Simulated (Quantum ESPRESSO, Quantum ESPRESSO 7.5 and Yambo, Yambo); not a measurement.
# ZrS2 (P-3m1): G0W0 with Yambo, start to end

Wanted: ground state, empty states, screening and self-energy for ZrS2 (P-3m1).

Main program and level: Quantum ESPRESSO 7.5 and Yambo 5.3.0; PBE and many-body steps on it, plane waves.

**Experimental background.**

- Gap 1.68 eV: fundamental indirect gap, quoted from earlier experiment; bulk crystal (quoted in “Stress-Tuned Optical Transitions in Layered 1T-MX2 (M= Hf, Zr, Sn; X= S, Se) Crystals”, 2022, arxiv:2210.12074).

Most raw output is cut from this account.

## (1) The starting structure

Symmetry: P-3m1, No. 164, trigonal system. The conventional cell has a = 3.691 Å, b = 3.691 Å, c = 6.041 Å, α = 90.00°, β = 90.00°, γ = 120.00°. Nearest to Zr lie 6 S at 2.57 Å. Nearest to S lie 3 Zr at 2.57 Å. Farther neighbours and most contacts between anions are not listed.

The cell and positions are those that the Materials Project relaxed with its own functionals (PBE, PBE+U or r2SCAN), kept fixed.

## (2) Ground state

This step: Quantum ESPRESSO 7.5; DFT, PBE, plane waves, norm-conserving pseudopotentials.

The ground-state density comes first.

File pw.in:

```
&control
  calculation = 'scf'
  prefix = 'x'
  outdir = 'o'
  pseudo_dir = 'pseudo'
/
&system
  ibrav = 0
  nat = 3
  ntyp = 2
  ecutwfc = 58.0
  nbnd = 17
  force_symmorphic = .true.
/
&electrons
  conv_thr = 1e-10
  electron_maxstep = 80
  mixing_beta = 0.5
/
ATOMIC_SPECIES
  Zr 91.224 Zr.upf
  S 32.06 S.upf
CELL_PARAMETERS angstrom
  3.6913825498 0.0000000000 0.0000000000
  -1.8456912749 3.1968310632 0.0000000000
  0.0000000000 0.0000000000 6.0410770100
ATOMIC_POSITIONS crystal
  Zr 0.0000000000 0.0000000000 0.0000000000
  S 0.6666666667 0.3333333333 0.7620900300
  S 0.3333333333 0.6666666667 0.2379099700
K_POINTS automatic
  6 6 4 0 0 0
```

Command:

```bash
OMP_NUM_THREADS=1 mpirun -n 4 pw.x -nk 4 -in pw.in > pw.out
```

Elapsed: 9.4 s, on 4 MPI ranks of Arm Neoverse V1, shared host; peak memory 0.26 GiB; 37 s of CPU time.

This step gave:

- total energy: -1982.7689 eV
- gap: 1.069 eV
- k of the valence top: 0, 0, 0
- k of the conduction bottom: 0, -0.5, -0.5
- least direct gap: 1.628 eV

The gap is indirect, with the least direct gap 0.56 eV higher.

## (3) Bands along the symmetry lines

Levels along a band path, at the cheap level, show where the edges lie and whether the meshes to come will hold them.

File pw.in:

```
&control
  calculation = 'bands'
  prefix = 'x'
  outdir = 'o'
  pseudo_dir = 'pseudo'
/
&system
  ibrav = 0
  nat = 3
  ntyp = 2
  ecutwfc = 58.0
  nbnd = 18
  force_symmorphic = .true.
/
&electrons
  conv_thr = 1e-9
  electron_maxstep = 80
  diago_full_acc = .true.
  diago_thr_init = 5e-6
/
ATOMIC_SPECIES
  Zr 91.224 Zr.upf
  S 32.06 S.upf
CELL_PARAMETERS angstrom
  3.6913825498 0.0000000000 0.0000000000
  -1.8456912749 3.1968310632 0.0000000000
  0.0000000000 0.0000000000 6.0410770100
ATOMIC_POSITIONS crystal
  Zr 0.0000000000 0.0000000000 0.0000000000
  S 0.6666666667 0.3333333333 0.7620900300
  S 0.3333333333 0.6666666667 0.2379099700
K_POINTS crystal
  75
  0.00000000 0.00000000 0.00000000 1
  0.06250000 0.00000000 0.00000000 1
  0.12500000 0.00000000 0.00000000 1
  0.18750000 0.00000000 0.00000000 1
  0.25000000 0.00000000 0.00000000 1
  0.31250000 0.00000000 0.00000000 1
  0.37500000 0.00000000 0.00000000 1
  0.43750000 0.00000000 0.00000000 1
  0.50000000 0.00000000 0.00000000 1
  0.47916667 0.04166667 0.00000000 1
  0.45833333 0.08333333 0.00000000 1
  0.43750000 0.12500000 0.00000000 1
  0.41666666 0.16666666 0.00000000 1
  0.39583333 0.20833333 0.00000000 1
  0.37500000 0.25000000 0.00000000 1
  0.35416666 0.29166666 0.00000000 1
  0.33333333 0.33333333 0.00000000 1
  0.29166666 0.29166666 0.00000000 1
  0.25000000 0.25000000 0.00000000 1
  0.20833333 0.20833333 0.00000000 1
  0.16666666 0.16666666 0.00000000 1
  0.12500000 0.12500000 0.00000000 1
  0.08333333 0.08333333 0.00000000 1
  0.04166667 0.04166667 0.00000000 1
  0.00000000 0.00000000 0.00000000 1
  0.00000000 0.00000000 0.06250000 1
  0.00000000 0.00000000 0.12500000 1
  0.00000000 0.00000000 0.18750000 1
  0.00000000 0.00000000 0.25000000 1
  0.00000000 0.00000000 0.31250000 1
  0.00000000 0.00000000 0.37500000 1
  0.00000000 0.00000000 0.43750000 1
  0.00000000 0.00000000 0.50000000 1
  0.06250000 0.00000000 0.50000000 1
  0.12500000 0.00000000 0.50000000 1
  0.18750000 0.00000000 0.50000000 1
  0.25000000 0.00000000 0.50000000 1
  0.31250000 0.00000000 0.50000000 1
  0.37500000 0.00000000 0.50000000 1
  0.43750000 0.00000000 0.50000000 1
  0.50000000 0.00000000 0.50000000 1
  0.47916667 0.04166667 0.50000000 1
  0.45833333 0.08333333 0.50000000 1
  0.43750000 0.12500000 0.50000000 1
  0.41666666 0.16666666 0.50000000 1
  0.39583333 0.20833333 0.50000000 1
  0.37500000 0.25000000 0.50000000 1
  0.35416666 0.29166666 0.50000000 1
  0.33333333 0.33333333 0.50000000 1
  0.29166666 0.29166666 0.50000000 1
  0.25000000 0.25000000 0.50000000 1
  0.20833333 0.20833333 0.50000000 1
  0.16666666 0.16666666 0.50000000 1
  0.12500000 0.12500000 0.50000000 1
  0.08333333 0.08333333 0.50000000 1
  0.04166667 0.04166667 0.50000000 1
  0.00000000 0.00000000 0.50000000 1
  0.50000000 0.00000000 0.50000000 1
  0.50000000 0.00000000 0.43750000 1
  0.50000000 0.00000000 0.37500000 1
  0.50000000 0.00000000 0.31250000 1
  0.50000000 0.00000000 0.25000000 1
  0.50000000 0.00000000 0.18750000 1
  0.50000000 0.00000000 0.12500000 1
  0.50000000 0.00000000 0.06250000 1
  0.50000000 -0.00000000 0.00000000 1
  0.33333333 0.33333333 0.50000000 1
  0.33333333 0.33333333 0.43750000 1
  0.33333333 0.33333333 0.37500000 1
  0.33333333 0.33333333 0.31250000 1
  0.33333333 0.33333333 0.25000000 1
  0.33333333 0.33333333 0.18750000 1
  0.33333333 0.33333333 0.12500000 1
  0.33333333 0.33333333 0.06250000 1
  0.33333333 0.33333333 0.00000000 1
```

Wall time 8.5 s (4 MPI ranks); peak memory 0.22 GiB.

Numbers from this step:

| Quantity | Value |
| --- | --- |
| gap | 1.023 eV |
| k of the valence top | 0.125, 0, 0 |
| k of the conduction bottom | 0.5, 0, 0.5 |
| least direct gap | 1.628 eV |

The gap is 1.023 eV, −0.046 eV from the run before at this level.

The electronic bands at the labelled points (eV, zero at the top of the highest filled band):

```tsv
point	band 9	band 10	band 11	band 12	band 13	band 14	band 15	band 16
Γ	-2.77	-0.09	-0.09	-0.05	1.58	1.58	2.42	5.00
halfway	-2.49	-2.42	-0.98	-0.36	1.49	2.70	3.02	4.84
M	-2.45	-2.35	-1.65	-1.17	1.19	3.23	3.49	5.67
halfway	-2.28	-2.11	-2.02	-1.46	1.86	3.17	3.26	5.02
K	-3.26	-1.98	-1.98	-1.42	2.19	3.18	3.18	4.99
halfway	-2.88	-2.19	-1.59	-0.46	1.93	2.45	3.32	4.43
Γ	-2.77	-0.09	-0.09	-0.05	1.58	1.58	2.42	5.00
halfway	-2.76	-0.77	-0.14	-0.14	1.57	1.57	2.63	5.13
A	-2.75	-1.57	-0.18	-0.18	1.56	1.56	2.74	5.28
halfway	-2.51	-2.06	-0.97	-0.66	1.41	2.74	3.30	4.44
L	-2.56	-2.20	-0.97	-0.79	1.02	3.23	3.49	5.29
halfway	-2.30	-2.24	-1.72	-1.08	1.65	3.18	3.21	4.97
H	-3.04	-1.85	-1.75	-1.75	2.29	2.93	2.93	5.50
halfway	-2.48	-1.84	-1.63	-0.64	2.09	2.18	3.47	4.65
A	-2.75	-1.57	-0.18	-0.18	1.56	1.56	2.74	5.28
jump to L	-2.56	-2.20	-0.97	-0.79	1.02	3.23	3.49	5.29
halfway	-2.51	-2.23	-1.20	-1.07	1.12	3.23	3.49	5.47
M	-2.45	-2.35	-1.65	-1.17	1.19	3.23	3.49	5.67
jump to H	-3.04	-1.85	-1.75	-1.75	2.29	2.93	2.93	5.50
halfway	-3.19	-1.86	-1.86	-1.62	2.24	3.05	3.05	5.24
K	-3.26	-1.98	-1.98	-1.42	2.19	3.18	3.18	4.99
```

## (4) Empty states on the mesh, 6×6×4 mesh, 117 bands

The sums over transitions need many empty states on a uniform mesh; this step solves for them.

File pw.in:

```
&control
  calculation = 'nscf'
  prefix = 'x'
  outdir = 'o'
  pseudo_dir = 'pseudo'
/
&system
  ibrav = 0
  nat = 3
  ntyp = 2
  ecutwfc = 58.0
  nbnd = 117
  force_symmorphic = .true.
/
&electrons
  conv_thr = 1e-9
  electron_maxstep = 80
  diago_full_acc = .true.
  diago_thr_init = 5e-6
/
ATOMIC_SPECIES
  Zr 91.224 Zr.upf
  S 32.06 S.upf
CELL_PARAMETERS angstrom
  3.6913825498 0.0000000000 0.0000000000
  -1.8456912749 3.1968310632 0.0000000000
  0.0000000000 0.0000000000 6.0410770100
ATOMIC_POSITIONS crystal
  Zr 0.0000000000 0.0000000000 0.0000000000
  S 0.6666666667 0.3333333333 0.7620900300
  S 0.3333333333 0.6666666667 0.2379099700
K_POINTS automatic
  6 6 4 0 0 0
```

It took 22 s on 4 MPI ranks; peak memory 0.34 GiB.

Numbers from this step:

* gap: 1.069 eV
* k of the valence top: 0, 0, 0
* k of the conduction bottom: 0, -0.5, -0.5
* least direct gap: 1.628 eV
* k points computed: 24
* lowest point of the top converged band, above the valence top: 64.7044 eV

On this mesh the gap is 1.069 eV.

## (5) Conversion and set-up

This step: Yambo 5.3.0; conversion and set-up on PBE, plane waves, norm-conserving pseudopotentials.

The states are converted to the many-body program's format and the q mesh is built.

Command:

```bash
(cd o/x.save; p2y > p2y.log; mv SAVE ../..); yambo > setup.log
```

## (6) Screening and self-energy, 6×6×4 mesh, 117 bands, screening to 122.5 eV

G0W0 replaces the xc potential by the self-energy, built once from these orbitals. Only a window of levels is corrected, while the sums run over the empty bands that the input names.

This step: G0W0 on PBE, plane waves, norm-conserving pseudopotentials.

File gw1.in:

```
HF_and_locXC
gw0
dyson
ppa
em1d
rim_cut
RandQpts= 1000000
RandGvec= 1 RL
EXXRLvcs= 58 Ry
VXCRLvcs= 232 Ry
Chimod= "HARTREE"
% BndsRnXp
 1 | 117 |
%
NGsBlkXp= 9 Ry
% LongDrXp
 1 | 1 | 1 |
%
% GbndRnge
 1 | 117 |
%
DysSolver= "n"
ExtendOut
PPAPntXp= 27.21138 eV
% QPkrange
 1 | 1 | 11 | 14 |
 12 | 12 | 11 | 14 |
%
```

Command:

```bash
OMP_NUM_THREADS=1 mpirun -n 4 yambo -F gw1.in -J gw1 -C gw1 > gw1.log
```

This step gave:

```yaml
g0w0_gap_on_the_points_computed: 2.126 eV
starting_gap_on_the_mesh: 1.069 eV
k_of_the_valence_top: 0, 0, 0
k_of_the_conduction_bottom: 0, -0.5, -0.5
least_direct_g0w0_gap_on_the_computed_points: 2.881 eV
z_at_the_valence_top: 0.7730
z_at_the_conduction_bottom: 0.7893
```

The gap on the mesh goes from 1.07 eV to 2.13 eV, a correction of +1.06 eV.

Limits: finite bands, cutoff and mesh; no spin-orbit coupling. v1 is the top filled band, c1 the lowest empty one. The levels before and after the correction (eV, zero at the valence-band top of each column):

```tsv
	conduction bottom	valence top
Kohn-Sham	1.07	0.00
G0W0	2.13	0.00
```

```tsv
	level	energy (eV)
Kohn-Sham	Γ v2	-0.042
Kohn-Sham	Γ v1	0.000
Kohn-Sham	Γ c1-c2	1.628
Kohn-Sham	(0 -0.5 -0.5) v2	-0.928
Kohn-Sham	(0 -0.5 -0.5) v1	-0.748
Kohn-Sham	(0 -0.5 -0.5) c1	1.069
Kohn-Sham	(0 -0.5 -0.5) c2	3.272
G0W0	Γ v2	-0.025
G0W0	Γ v1	0.000
G0W0	Γ c1-c2	2.881
G0W0	(0 -0.5 -0.5) v2	-0.993
G0W0	(0 -0.5 -0.5) v1	-0.799
G0W0	(0 -0.5 -0.5) c1	2.126
G0W0	(0 -0.5 -0.5) c2	4.721
```

## (7) Where the time went

Times are wall times on the hardware named with each run, good to a factor of about two.

```tsv
step	time	memory (GiB)
ground state	9.4 s	0.26
bands along the symmetry lines	8.5 s	0.22
empty states on the mesh	22 s	0.34
```

## (8) What came out

```json
{"PBE gap": "1.02 eV, indirect", "G0W0 gap on the mesh": "2.13 eV", "G0W0 gap over the zone (rigid shift)": "2.08 eV", "GW settings": "6×6×4 mesh, 117 bands, screening to 122.5 eV, Godby-Needs plasmon pole", "known limits": "not at the basis limit; no spin-orbit coupling"}
```

What this shows: G0W0 moves the gap on the mesh from 1.07 eV to 2.13 eV (+1.06 eV), with Z of 0.77 and 0.79 at the edges. The mesh misses the band edges by 0.05 eV in all; a rigid shift gives 2.08 eV for the zone. Only 2 of the mesh's irreducible points were corrected, so a valley elsewhere could overtake. The dearest step here is «screening and self-energy». Against experiment, by G0W0@PBE: the gap of 2.08 eV lies +0.40 eV from the measured 1.68 eV (indirect, quoted 2022). The calculation has static nuclei and no excitons; a measured gap holds zero-point and thermal motion, which mostly lowers it. Bands and cutoff are finite, so the gap is not at the basis limit. The miss can reach some tenths of an eV and take either sign; the mesh is an error of its own. In the G0W0 run levels were corrected at 2 k points alone, so a gap called «on the mesh» is the least over those, and an edge elsewhere would be missed. The many-body steps are scalar-relativistic: spin-orbit coupling is not in them.

[Paths, hosts, dates, memory and timing lines, banners, echoed tables and standing remarks are left out of the program output.]

[Logs are printed without paths, hosts, clocks, repeated set-up lines and the standing remarks that a program may print on its own settings, such as how far it seeks lower states.]

[Runs of the session that timed out or met a known fault of the program may be left out.]

[Hosts, paths, dates, database ids (printed as entryN), source tags and the programs' standing remarks are cut or masked in the printed files.]
